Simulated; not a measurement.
## Effective band structure of Pd3Sn

How much of the parent's band structure survives the superstructure in Pd3Sn? Spin–orbit coupling is left out of the bands unless a step names it.

Calculated with an electronic-structure code; DFT, LDA, plane-wave PAW, default files, scalar-relativistic, in the first sound run; inputs show where later runs differ.

**1. The structure**

The structure is cubic, space group Pm-3m (No. 221). Conventional cell: a = 3.967 Å, b = 3.967 Å, c = 3.967 Å, α = 90.00°, β = 90.00°, γ = 90.00°. Nearest to Sn lie 12 Pd at 2.81 Å. Nearest to Pd lie 4 Sn at 2.81 Å and 8 Pd at 2.81 Å. Farther neighbours are not listed.

**2. Effective bands**

The supercell folds the bands of 4 small cells together. Projecting each state on the small cell's wave vectors undoes that and gives the initial-state part of what angle-resolved photoemission maps, without matrix elements.

File input.yaml:

```yaml
crystal:
  lattice:
    - [3.967, 0.0, 0.0]
    - [0.0, 3.967, 0.0]
    - [0.0, 0.0, 3.967]
  atoms:
    - { symbol: Sn, position: [0.0, 0.0, 0.0] }
    - { symbol: Pd, position: [0.5, 0.0, 0.5] }
    - { symbol: Pd, position: [0.0, 0.5, 0.5] }
    - { symbol: Pd, position: [0.5, 0.5, 0.0] }
kpoints:
  mp_grid: { grid: [8, 8, 8] }
  band_path:
    path:
      - [[0.0, 0.0, 0.0], [0.0, 0.5, 0.0], [0.5, 0.5, 0.0], [0.0, 0.0, 0.0], [0.5, 0.5, 0.5], [0.0, 0.5, 0.0]]
      - [[0.5, 0.5, 0.5], [0.5, 0.5, 0.0]]
    npoints: 8
scf:
  occupations: { method: fermi_dirac, width: 0.05 }
  n_extra_bands: 10
hamiltonian:
  xc: lda
  pseudopotentials: { kind: paw }
output:
  forces: true
  stress: true
  dos:
    projected: true
    de: 0.05
    e_range: [-30, 12]
    nscf_kmesh: { grid: [12, 12, 12] }
  fatbands: true
  eigenstates:
    kpoints:
      - [0.0, 0.0, 0.0]
      - [0.0, 0.08333333, 0.0]
      - [0.0, 0.16666667, 0.0]
      - [0.0, 0.25, 0.0]
      - [0.0, 0.33333333, 0.0]
      - [0.0, 0.41666667, 0.0]
      # [... 44 more points ...]
      - [0.16666667, 0.0, 0.0]
      - [0.08333333, 0.0, 0.0]
    e_range: [-9.0, 4.0]
    unfold: { supercell_matrix: [[-1, 1, 1], [1, -1, 1], [1, 1, -1]] }
```

Launch:

```bash
$ dft run input.yaml --threads 4 --pin off --max-ram 10240MiB --backend cpu --events-out ev --progress --plain --runs-dir out
```

Numbers of over 12 decimals in the logs are rounded to 6 here.

Output:

```text
scf.n_extra_bands = 10 over 34 filled bands (N_el = 68.0): the run solves 44 bands
Engine: dft, aarch64-unknown-linux-gnu
Pseudopotentials: kind: paw
Pseudopotential: Sn, paw, valence charge 14, recommended cutoff 420 eV (normal), Sn.paw
Pseudopotential: Pd, paw, valence charge 18, recommended cutoff 420 eV (normal), Pd.paw
Functional definition: SPW92
  exchange = slater_x
  correlation = pw_c
Crystal: 4 atoms, lattice volume = 62.429 Å³
Basis set: ecut = 420 eV, 1213 PW (Γ)
Bands: 44, of which v1, the nominal top of the filled ones, is band 34 counted from 1 (33 counted from 0)
Symmetry: 48 space group operations
Space group: Pm-3m (ITA 221), of the structure as read, at distance tolerance 4.0e-5 Å
k-points: 35 of 512
Non-local potential: Sn, projectors of the file, l = 0: 2, l = 1: 2, l = 2: 2, l = 3: 2
Non-local potential: Pd, projectors of the file, l = 0: 2, l = 1: 2, l = 2: 2, l = 3: 1
PAW form: soft (Blöchl's): semilocal exchange-correlation on the pseudo side does not see the compensation charge
PAW frozen core: Sn, regenerated for the run's functional, and the local potential with it (the file was generated under x = pbe(κ = 0.804, μ = 0.219515), c = pbe(β = 0.066725))
PAW frozen core: Pd, regenerated for the run's functional, and the local potential with it (the file was generated under x = pbe(κ = 0.804, μ = 0.219515), c = pbe(β = 0.066725))
PAW one-centre angular grid: Sn, 590 points (default); XC on 64 Gauss nodes
PAW one-centre angular grid: Pd, 590 points (default); XC on 64 Gauss nodes
Initial density: superposition of atomic densities (neutral atoms: chi_scale 0, normalization atom), corrected by the library's trained network
Initial wavefunctions: pseudopotential atomic-orbital guess
Functional: x = slater, c = lda
SCF iter   1: F=—  HF=-26415.463465 eV  |F-HF|=—  |Δ(HF+E_count)|=         —  Δρ=1.33e-2  dr2=9.40e-2  ethr=1.77e-3  ⟨swp⟩=6.2  Hψ=6221  notcnv=0  defer=13
preconditioner: auto → Kerker (q_TF=auto, 2.767 Å⁻¹)  [metal: Δε(μ)=0.031 eV  Ē_g=14.663 eV  σ=0.050 eV  W_gap=0.15  n_scr=26 (ndim 8)  ℏωp=31.2 eV  f_vac=0.000  D(μ)=1.05/eV (n_scr^D=6)]
SCF iter   2: F=—  HF=-26415.444457 eV  |F-HF|=—  |Δ(HF+E_count)|=   1.90e-2  Δρ=5.81e-3  dr2=1.77e-2  ethr=1.38e-4  ⟨swp⟩=2.1  Hψ=2151  notcnv=0  defer=85
SCF iter   3: F=—  HF=-26415.440070 eV  |F-HF|=—  |Δ(HF+E_count)|=   4.39e-3  Δρ=1.01e-3  dr2=5.41e-4  ethr=2.61e-5  ⟨swp⟩=2.2  Hψ=1954  notcnv=0  defer=85
SCF iter   4: F=—  HF=-26415.439930 eV  |F-HF|=—  |Δ(HF+E_count)|=   1.40e-4  Δρ=1.84e-4  dr2=3.33e-5  ethr=7.96e-7  ⟨swp⟩=2.3  Hψ=2123  notcnv=0  defer=85
SCF iter   5: F=—  HF=-26415.439916 eV  |F-HF|=—  |Δ(HF+E_count)|=   1.42e-5  Δρ=3.59e-5  dr2=1.08e-6  ethr=4.89e-8  ⟨swp⟩=2.1  Hψ=1912  notcnv=0  defer=85
SCF iter   6: F=—  HF=-26415.439915 eV  |F-HF|=—  |Δ(HF+E_count)|=   5.99e-7  Δρ=1.47e-5  dr2=1.75e-7  ethr=1.47e-10  ⟨swp⟩=9.5  Hψ=7243  notcnv=0
SCF iter   7: F=-26415.439915 eV  HF=-26415.439915 eV  |F-HF|=2.77e-9  |Δ(HF+E_count)|=   5.72e-8  Δρ=3.28e-6  dr2=5.19e-9  ethr=1.47e-10  ⟨swp⟩=4.7  Hψ=5150  notcnv=0
SCF 1 converged in 7 iterations: F = -26415.439915 eV  dr2 = 5.19e-9
  greatest PAW one-centre occupation: 0.998 electrons in one spin orbital (limit 2), on the Pd atom at site 3 (counted from 0), in its partial waves of l = 0
NSCF: frozen V_eff on 50 k-points
NSCF: frozen V_eff on 84 k-points
[...]
SCF converged after 7 iterations
Free energy (F): -26415.439915 eV
Harris-Foulkes:  -26415.439915 eV  (|F-HF|=2.77e-9)
Internal energy: -26415.432693 eV  (E = F + TS)
E sigma→0 (E₀):  -26415.436304 eV
Entropy (-TS):   -0.007222 eV (-1.806 meV/atom)
Fermi energy:    18.945297 eV
--- Per-component energies (eV) ---
  E_band       = -434.793678
  E_kinetic    = 1735.900285
  E_local      = -6031.988905  (includes V_loc(G=0)·N_el)
  E_nonlocal   = 642.517713
  E_hartree    = 2656.647292
  E_xc         = -884.129274
  E_vxc        = -735.696521  (∫ρ·V_xc dr)
  E_paw        = -14868.435010  (= ΣΔE_a)
  E_vpaw       = -1358.818178  (= ΣTr[D̂ρ^β])
  E_aug_tail   = 0.000600  (compensation charges beyond the density's cutoff)
  E_ewald      = -9668.412493
  E_core_change = 2.467100  (= ΣΔE_core)
  E_smearing   = -0.007222  (= −TS)
  E_closure    = 0.000000  (closes the sum)
  Σ components = -26415.439915   (vs F -26415.439915, Δ=0.00e0)
--- Forces (eV/Å), atoms counted from 1 ---
  atom   1  Sn     0.00000000    -0.00000000    -0.00000000
  atom   2  Pd     0.00000000    -0.00000000     0.00000000
  atom   3  Pd     0.00000000    -0.00000000     0.00000000
  atom   4  Pd     0.00000000    -0.00000000    -0.00000000
  max |Σ_I F_I| component: 3.09e-28 eV/Å
--- Stress (GPa, compression-positive) ---
       -3.976708       0.000000       0.000000
        0.000000      -3.976708       0.000000
        0.000000       0.000000      -3.976708
  P = ⅓ Tr σ = -3.9767 GPa (-39.767 kbar)
--- Band table (eV; the first three rows and the last of 35) ---
  k-point 0: bands = [... 30 lower, 18.6601, 18.6601, 18.6601, 18.8858, 18.8858, 18.8858, 23.0028, 26.4612, ... 6 higher]
  k-point 1: bands = [... 30 lower, 18.2249, 18.2249, 18.3074, 18.8862, 19.6392, 19.6392, 23.4294, 26.4505, ... 6 higher]
  k-point 2: bands = [... 30 lower, 17.7153, 17.8179, 18.0467, 18.8869, 20.8318, 20.8318, 23.4887, 26.4254, ... 6 higher]
  k-point 34: bands = [... 30 lower, 17.1626, 17.1626, 18.5332, 18.5332, 18.5332, 19.4867, 19.8052, 23.7765, ... 6 higher]
```

The job ended after 6.2 s (4 threads of Arm Neoverse V2, shared host; peak memory 0.4 GiB).

Reading the cycles: dr2 is the Hartree energy of the density residual (eV), the measure of convergence; HF is the Harris–Foulkes estimate of the energy, which meets the free energy F at convergence.

This step gave:

| Property | Result |
| --- | --- |
| free energy | -26415.4399 eV |
| energy at zero smearing | -26415.4363 eV |
| smearing term TS | 0.007222 eV |
| Fermi energy | 18.95 eV |
| symmetry operations | 48 |
| pressure | -3.977 GPa |
| zero of energy | Fermi level |
| share of occupied states in no projected shell | 0.0186 of the occupied states in the window |
| DOS at the Fermi level | 0.363 states/eV/cell |

A(k,E), total over k along the path and E. Zero: Fermi level.

Ten even steps from '0' (0.00 eV⁻¹) to '9' (2.76 eV⁻¹), each cell a mean:
```
000000010002100000000010000020
000000120000000000000012000002
000000430000000000000101003336
000002943100000000000243220017
532339342220111254100000000042
332154114423445534745301210321
113661002453355111399863234200
952322221134552498312221321112
069730010003213512311142114320
002100001001212100233555332100
001100001224453000131204411100
011221002341122100122002431220
532236886420001455322131048778
000001112111101000000322110221
000013111133210000001000100011
000020000000000000000000000000
000110000000000000000000000000
000100000000000000000000000000
000000000000000000000000000000
000000000000000000000000000000
000000000001100000000000000000
000000000000010000002111000000
```
Columns: k along the path (Å⁻¹) from 0 to 7.11 (not evenly spaced); rows upwards: E (eV) from -8.66 to 1.12.

The electronic bands at the labelled points (eV, zero at the Fermi level; # counts the bands kept):

```csv
point,#14,#15,#16,#17,#18,#19,#20,#21
Γ,-0.25,-0.25,-0.25,-0.02,-0.02,-0.02,4.09,7.55
halfway,-1.19,-1.09,-0.86,-0.02,1.92,1.92,4.58,7.52
X,-1.86,-1.75,-0.95,-0.02,4.01,4.12,4.12,6.18
halfway,-1.73,-1.21,-1.12,-0.75,1.65,2.82,5.00,5.65
M,-1.75,-1.50,-1.21,-1.13,0.95,0.95,6.12,6.48
halfway,-1.27,-1.25,-0.61,-0.56,0.91,3.17,4.63,6.02
Γ,-0.25,-0.25,-0.25,-0.02,-0.02,-0.02,4.09,7.55
halfway,-1.54,-1.54,-0.28,-0.10,1.13,1.13,4.82,6.33
R,-1.75,-1.75,-0.38,-0.38,-0.38,0.58,0.90,4.87
halfway,-1.53,-1.25,-1.20,-0.52,1.44,2.29,2.30,5.00
X,-1.86,-1.75,-0.95,-0.02,4.01,4.12,4.12,6.18
jump to R,-1.75,-1.75,-0.38,-0.38,-0.38,0.58,0.90,4.87
halfway,-1.65,-1.29,-0.81,-0.41,0.38,0.38,2.59,5.86
M,-1.75,-1.50,-1.21,-1.13,0.95,0.95,6.12,6.48
```

Of the projections kept (Sn s, Sn p, Pd d, not projected), the largest for each band there; the rest of the weight can lie on other orbitals:

```csv
point,#14,#15,#16,#17,#18,#19,#20,#21
Γ,Sn p 0.92,Sn p 0.92,Sn p 0.92,Pd d 1.00,Pd d 1.00,Pd d 1.00,not projected 0.90,not projected 0.99
X,Pd d 0.90,Pd d 0.99,Pd d 1.00,Pd d 1.00,not projected 0.95,Sn p 0.80,Sn p 0.80,not projected 0.99
M,Pd d 1.00,Pd d 1.00,Pd d 0.71,not projected 0.82,Pd d 0.61,Pd d 0.61,not projected 0.93,Sn p 0.84
Γ,Sn p 0.92,Sn p 0.92,Sn p 0.92,Pd d 1.00,Pd d 1.00,Pd d 1.00,not projected 0.90,not projected 0.99
R,Pd d 1.00,Pd d 1.00,Pd d 1.00,Pd d 1.00,Pd d 1.00,not projected 1.00,Sn s 0.55,not projected 0.96
X,Pd d 0.90,Pd d 0.99,Pd d 1.00,Pd d 1.00,not projected 0.95,Sn p 0.80,Sn p 0.80,not projected 0.99
```

Peaks of A(k,E) at the labelled points: for each region the eleven nearest the zero at most, each over 6 % of that point's highest, and the highest may be left out; weight and spread sum the levels within three half widths or 0.3 eV, so near peaks share levels. Peaks of the spectral function, the first 40 of 47 rows:

```csv
point,weight on,E (eV),A (1/eV),weight near the peak,rms spread of levels (eV)
Γ,total,-5.48,0.408,0.095,0
Γ,total,-4.48,3.68,0.942,0.01
Γ,total,-2.12,6.53,1.652,0
Γ,total,-1,4.532,1.131,0
X,total,-5.48,1.237,0.302,0
X,total,-4.48,5.269,1.353,0.01
X,total,-2.12,1.797,0.449,0
X,total,-1,1.263,0.29,0
X,total,-0.48,1.879,1.317,0.104
X,total,-0.24,4.508,2.317,0.162
X,total,-0.02,4.468,1.984,0.113
U,total,-5.1,1.385,0.412,0.114
U,total,-4.82,0.606,0.572,0.249
U,total,-4.46,2.847,0.775,0.036
U,total,-4.04,1.83,0.473,0.071
U,total,-3.44,1.286,0.304,0
U,total,-2.56,0.525,0.119,0.03
U,total,-1.94,1.068,0.375,0.125
U,total,-1.52,1.654,1.009,0.171
U,total,-1.24,2.267,0.864,0.133
U,total,-0.56,2.109,0.541,0.018
K,total,-5.1,1.385,0.412,0.114
K,total,-4.82,0.606,0.572,0.249
K,total,-4.46,2.847,0.775,0.036
K,total,-4.04,1.83,0.473,0.071
K,total,-3.44,1.286,0.304,0
K,total,-2.56,0.525,0.119,0.03
K,total,-1.94,1.068,0.375,0.125
K,total,-1.52,1.654,1.009,0.171
K,total,-1.24,2.267,0.864,0.133
K,total,-0.56,2.109,0.541,0.018
L,total,-8.58,0.993,0.25,0
L,total,-4.66,2.997,0.75,0
L,total,-3.14,3.06,0.75,0
L,total,-2.58,3.107,0.75,0
L,total,-1.96,3.238,1.25,0.112
L,total,-1.74,2.357,1.25,0.112
L,total,-0.38,2.988,0.75,0
L,total,0.58,1.083,0.25,0
L,total,0.9,1.073,0.25,0
```

The DOS has structure finer than the step of the table below, so its rows give means over 1 eV, whole bins alone (the curve runs from -22.7 to 10.4 eV). Peaks (eV: height): total -21.2: 100, -1.7: 13.5; Pd 4d -4.3: 7.58, -3.1: 8.44, -1.7: 13.1, -1.3: 8.34; Sn 5p -5.5: 1.50, -4.8: 1.16, -4.3: 0.837, 1.1: 1.24; Sn 5s -8.4: 2.00, -1.2: 0.348; Pd 5p* 6.4: 1.49, 7.6: 2.36, 8.8: 2.51, 10.0: 2.43.

* holds the states left over by the projection beside any projected weight of its own. Table of DOS by E, zero at the Fermi level; means over each step; values in states/eV/cell:

```csv
E (eV),total,Pd 4d,Sn 5p,Sn 5s,Pd 5p*,Pd 5s,Sn 4d
-22,0,0,0,0,0,0,0
-21,10.00,0.0257,0.00179,2.4e-4,7.9e-4,3.1e-4,9.97
-20,0,0,0,0,0,0,0
-19,0,0,0,0,0,0,0
-18,0,0,0,0,0,0,0
-17,0,0,0,0,0,0,0
-16,0,0,0,0,0,0,0
-15,0,0,0,0,0,0,0
-14,0,0,0,0,0,0,0
-13,0,0,0,0,0,0,0
-12,0,0,0,0,0,0,0
-11,9.9e-4,3.3e-5,3.5e-5,8.6e-4,4.8e-5,1.6e-5,0
-10,0.291,0.0143,0.0395,0.222,0.0101,0.00565,0
-9,1.10,0.165,0.125,0.776,0.0256,0.0124,3.8e-4
-8,0.604,0.185,0.0275,0.382,0.00744,0.00190,1.0e-4
-7,0.00168,4.1e-4,0.00113,8.8e-6,4.4e-5,8.1e-5,0
-6,0.996,0.392,0.527,0.0164,0.0299,0.0300,4.9e-4
-5,3.44,2.36,0.940,0.0191,0.0782,0.0400,0.00453
-4,6.92,6.30,0.495,0.0188,0.0973,0.00938,0.00786
-3,6.12,5.60,0.390,0.0112,0.116,0.00375,0.00467
-2,7.46,7.12,0.213,0.0152,0.0977,0.00247,0.00740
-1,5.54,4.74,0.259,0.202,0.329,0.00283,0.00293
0,1.74,1.39,0.150,0.0528,0.143,0.00112,4.0e-4
1,1.76,0.781,0.734,0.0420,0.204,0.00268,2.5e-4
2,1.35,0.361,0.604,0.0863,0.292,0.00201,2.7e-4
3,1.06,0.185,0.459,0.0652,0.345,0.00147,1.8e-4
4,0.805,0.0893,0.287,0.0311,0.396,9.8e-4,0
5,1.12,0.0496,0.115,0.0210,0.936,7.7e-4,0
6,1.42,0.0381,0.0549,0.00796,1.32,7.7e-4,0
7,1.45,0.0314,0.0936,0.00374,1.32,0.00114,0
8,1.76,0.0244,0.0880,0.00194,1.64,9.3e-4,0
9,1.83,0.0184,0.0748,0.00204,1.74,9.7e-4,0
```

Sums over each group's atoms; a table of it gives point samples, which can step over narrow peaks. The DOS of the group by E, zero at the Fermi level; values in states/eV:

```csv
E (eV),Pd2: Pd 4d,Sn1: Sn 5p,Sn1: Sn 5s,Pd2: Pd 5s,Sn1: Sn 4d
-11,0,0,0,0,0
-10,0.0131,0.0390,0.231,0.00591,0
-9,0.106,0.126,0.727,0.0131,3.9e-4
-8,0.0169,0.00101,0.0465,7.0e-5,0
-7,0,0,0,0,0
-6,0.211,0.411,0.0130,0.0250,3.6e-4
-5,1.96,1.06,0.00945,0.0427,0.00377
-4,6.44,0.402,0.0130,0.00932,0.00747
-3,7.21,0.456,0.00986,0.00417,0.00493
-2,7.98,0.197,0.0111,0.00251,0.00968
-1,4.23,0.221,0.199,0.00259,0.00238
0,0.744,0.0434,0.00658,1.1e-4,6.0e-5
1,1.14,1.01,0.0419,0.00397,2.7e-4
2,0.346,0.596,0.0860,0.00195,2.7e-4
3,0.185,0.467,0.0659,0.00151,1.8e-4
4,0.0929,0.302,0.0317,0.00104,9.6e-5
5,0.0501,0.102,0.0230,8.4e-4,0
6,0.0380,0.0468,0.00807,7.5e-4,7.4e-5
7,0.0281,0.0874,0.00294,0.00104,5.2e-5
8,0.0189,0.0666,0.00144,5.9e-4,0
9,0.0177,0.0768,0.00215,0.00102,0
10,0.0150,0.0467,0.00131,6.8e-4,8.8e-5
```

This run's widths, added to any smearing of the DOS itself: Gaussian 0.15 eV, Lorentzian 0.1 eV plus 0.08 an eV of depth. Table of intensity by binding energy, zero at the Fermi level; values in % of the maximum within 13 eV:

```csv
binding energy (eV),21.2 eV,60 eV,1486.7 eV,5414.7 eV
-1,1.50,1.62,1.63,1.83
0,11.4,11.3,11.5,12.5
1,54.0,53.1,54.4,61.1
2,83.6,83.5,83.5,83.7
3,69.9,68.1,68.8,71.1
4,66.0,63.8,64.7,67.9
5,32.5,27.0,29.3,37.4
6,9.90,7.13,8.47,13.6
7,2.47,2.45,2.84,5.26
8,2.60,2.95,4.49,14.2
9,2.77,3.07,5.91,23.5
10,1.08,1.61,2.69,9.88
11,0.490,1.28,1.43,3.32
12,-,1.32,1.26,2.10
13,-,1.51,1.35,1.92
14,-,1.84,1.60,2.07
15,-,2.38,2.02,2.50
16,-,3.27,2.74,3.30
17,-,4.84,4.04,4.79
18,-,7.97,6.62,7.78
19,-,15.4,12.7,14.9
20,-,38.1,31.5,36.8
21,-,102,84.4,98.5
22,-,64.7,53.5,62.4
```

Maxima picked by a test of local sharpness, so broad peaks and shoulders can be missing; peaks within 0.45 eV of a curve's cut are left out. Valence peaks, by row:

```csv
photon energy (eV),binding energy (eV),height (% of the maximum within 13 eV),main shell,its share (%)
21.2,8.5,4.034,Pd 4d,82
21.2,4.1,66.4,Pd 4d,93.92
21.2,3.05,70.88,Pd 4d,95.43
21.2,1.8,100,Pd 4d,98.13
21.2,1.3,76.37,Pd 4d,97.28
21.2,0.5,45.41,Pd 4d,94.07
60,21.25,109.5,Sn 4d,99.86
60,8.5,4.415,Pd 4d,75.94
60,4.05,63.9,Pd 4d,99.02
60,3.05,69.05,Pd 4d,99.27
60,1.8,100,Pd 4d,99.44
60,1.3,75.84,Pd 4d,99.27
60,0.5,43.75,Pd 4d,98.95
1487,21.25,90.57,Sn 4d,99.81
1487,8.55,7.755,Sn 5s,47.87
1487,4.1,64.91,Pd 4d,96.61
1487,3.05,69.75,Pd 4d,97.49
1487,1.8,100,Pd 4d,98.66
1487,1.3,76.86,Pd 4d,97.17
1487,0.5,45.31,Pd 4d,94.79
5415,21.25,105.6,Sn 4d,99.79
5415,8.6,28.79,Sn 5s,82.89
5415,4.15,68.73,Pd 4d,87.81
5415,3.05,72.04,Pd 4d,91.27
5415,1.8,100,Pd 4d,95.39
5415,1.3,82.41,Pd 4d,87.63
5415,0.5,52.78,Pd 4d,78.67
```

Shapes are the site's partial DOS without matrix elements, which overweights lines from ligand s bands. Intensity, Pd L-beta2 against emission energy less the core level's binding energy, zero at the Fermi level; read off at these points:

```csv
emission energy less the core level's binding energy (eV),"intensity, Pd L-beta2 (% of the unpolarised maximum)"
-22.0,0.829
-21.0,0.925
-20.0,1.00
-19.0,1.10
-18.0,1.23
-17.0,1.40
-16.0,1.63
-15.0,1.92
-14.0,2.30
-13.0,2.83
-12.0,3.58
-11.0,4.71
-10.0,6.52
-9.0,9.27
-8.0,12.9
-7.0,19.4
-6.0,33.7
-5.0,58.4
-4.0,83.9
-3.0,97.0
-2.2,99.9
-2.0,99.3
-1.0,81.3
0.0,48.8
1.0,25.1
```

Sums over each group's atoms; left-over states aren't shared out by site. Site centres, by row:

```csv
group,element,shell,occupied states,centre of occupied part (eV),centre up to the window's top (eV)
Sn1,Sn,5s,1.715,-7.485,-6.104
Sn1,Sn,5p,3.119,-4.319,-0.9854
Sn1,Sn,4d,9.998,-21.19,-21.19
Pd2,Pd,5s,0.1098,-5.698,-4.678
Pd2,Pd,4d,28.2,-2.798,-2.519
```

The spectra weight each projected shell by its atomic cross section (Dirac–Hartree–Slater) and angular factor, for linear light with the analyser at 10° from the polarisation. Broadening, on top of any smearing of the DOS itself: a Gaussian of 0.15 eV and a Lorentzian of 0.1 eV plus 0.08 times the binding energy (full widths), Fermi edge at 20 K. Curves are cut 10 eV under the photon energy, above any shell that the free atom's threshold puts out of reach, or at the lower edge of the window: 11.2 eV at 21.2 eV, 22.8 eV at 60 eV, 22.8 eV at 1486.7 eV and 22.8 eV at 5414.7 eV. A star in tables and legends marks shells that hold the states left over by the projection (1.9 % of the filled ones), a stand-in for orbitals that the files don't project on. Dipole terms alone, which is rough above 3 keV; no background, satellites or final-state effects.

Share of each shell in the spectrum's area (%), by photon energy:

```csv
shell,21.2 eV,60 eV,1486.7 eV,5414.7 eV
Sn 5s,0.0,0.2,1.6,8.6
Sn 5p,7.0,0.1,1.6,5.4
Sn 4d,0.0,48.0,42.2,41.3
Pd 4d,92.8,51.7,54.5,44.2
```

(Part 1 of 2 ends here.)

[Logs are printed without paths, hosts, clocks, repeated set-up lines and the standing remarks that a program may print on its own settings, such as how far it seeks lower states.]

[Hosts, paths, dates, database ids (printed as entryN), source tags and the programs' standing remarks are cut or masked in the printed files.]

[Maps of the electrostatic potential energy from the program leave out the sawtooth potential of an applied field or a dipole correction, so their vacuum need not be flat; work functions include it.]
